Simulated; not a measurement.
# Zr2AlC: decay constant κ against energy, fitted and tested on a withheld row

System: Zr2AlC, 2 C, 4 Zr and 2 Al in the cell, space group P6_3/mmc. Built on the (0 0 1) plane. Cell as run: a = 3.319, b = 3.319, c = 14.582 Å, angles 90.0, 90.0, 120.0°, 8 atoms. From the study “Zr2AlC (P6_3/mmc) as a conductor: channels at the Fermi level”.

Method: plane-wave DFT, LDA, PAW files; ballistic transport by layer matching (Landauer), zero bias. Settings shared by all rows: cutoff 420 eV, 14×14×3 k-mesh, smearing width 0.1 eV, plane (0, 0, 1) Miller indices of the conventional cell, current along its normal, least span asked of the mesh across the current 70 Å. The cell is a database's computed structure, not relaxed again here; the phase may never have been made.

Slowest decaying state at some of the energies solved, at one transverse wavevector; energies from the Fermi level. k parallel (0, 0); listed up to 1.235899 Å⁻¹.

The table, with one value held back:

| energy (eV) | decay constant κ (Å⁻¹) |
| --- | --- |
| -0.27 | 0.13962 |
| -0.198 | 0.13916 |
| -0.162 | 0.13820 |
| -0.09 | 0.13470 |
| -0.018 | ? |
| 0.018 | 0.12485 |
| 0.09 | 0.11432 |
| 0.162 | 0.09913 |
| 0.198 | 0.08893 |
| 0.27 | 0.05841 |

**Question.** What decay constant κ should the row at energy = -0.018 eV hold? Fit a suitable law to the other rows.

**Law.** In the two-band (Franz) model the evanescent state joins a valence and a conduction edge, with κ² ∝ (E − E_v)(E_c − E), a parabola in energy. In symbols, κ² = c0 + c1 E + c2 E², with decay constant κ in Å⁻¹.

**Fit.** Least squares on 9 rows gives c0 = 0.0161394, c1 = -0.0292553 and c2 = -0.064178.

| energy (eV) | κ² | computed | fit | computed − fit |
| --- | --- | --- | --- | --- |
| -0.27 | 0.01949 | 0.13962 | 0.139139 | 0.000481 |
| -0.198 | 0.01937 | 0.13916 | 0.139341 | -0.000181 |
| -0.162 | 0.01910 | 0.13820 | 0.138544 | -0.000344 |
| -0.09 | 0.01814 | 0.13470 | 0.135102 | -0.000402 |
| 0.018 | 0.01559 | 0.12485 | 0.124868 | -0.000018 |
| 0.09 | 0.01307 | 0.11432 | 0.113959 | 0.000361 |
| 0.162 | 0.00983 | 0.09913 | 0.098569 | 0.000561 |
| 0.198 | 0.00791 | 0.08893 | 0.088492 | 0.000438 |
| 0.27 | 0.00341 | 0.05841 | 0.059682 | -0.001272 |

The parabola vanishes at -0.779 and 0.323 eV, the two band edges that this loop joins in the model, and peaks at -0.228 eV with κ = 0.14 Å⁻¹.

**Prediction.** At energy = -0.018 eV, the fit gives κ² = 0.01665, so the law predicts 0.129016 Å⁻¹. The computed value is 0.12882 Å⁻¹, 0.000196 below the prediction (0.2 % of it). The row lies between fitted rows, so this is an interpolation.

Cost of the run (SCF and transmission, LDA, Zr2AlC, 8 atoms, k-mesh 14×14×3, cutoff 420 eV): 95 s of wall time on 2 threads of AMD EPYC 9R45 (Zen 5), shared host.

[Hosts, paths, dates, database ids (printed as entryN), source tags and the programs' standing remarks are cut or masked in the printed files.]
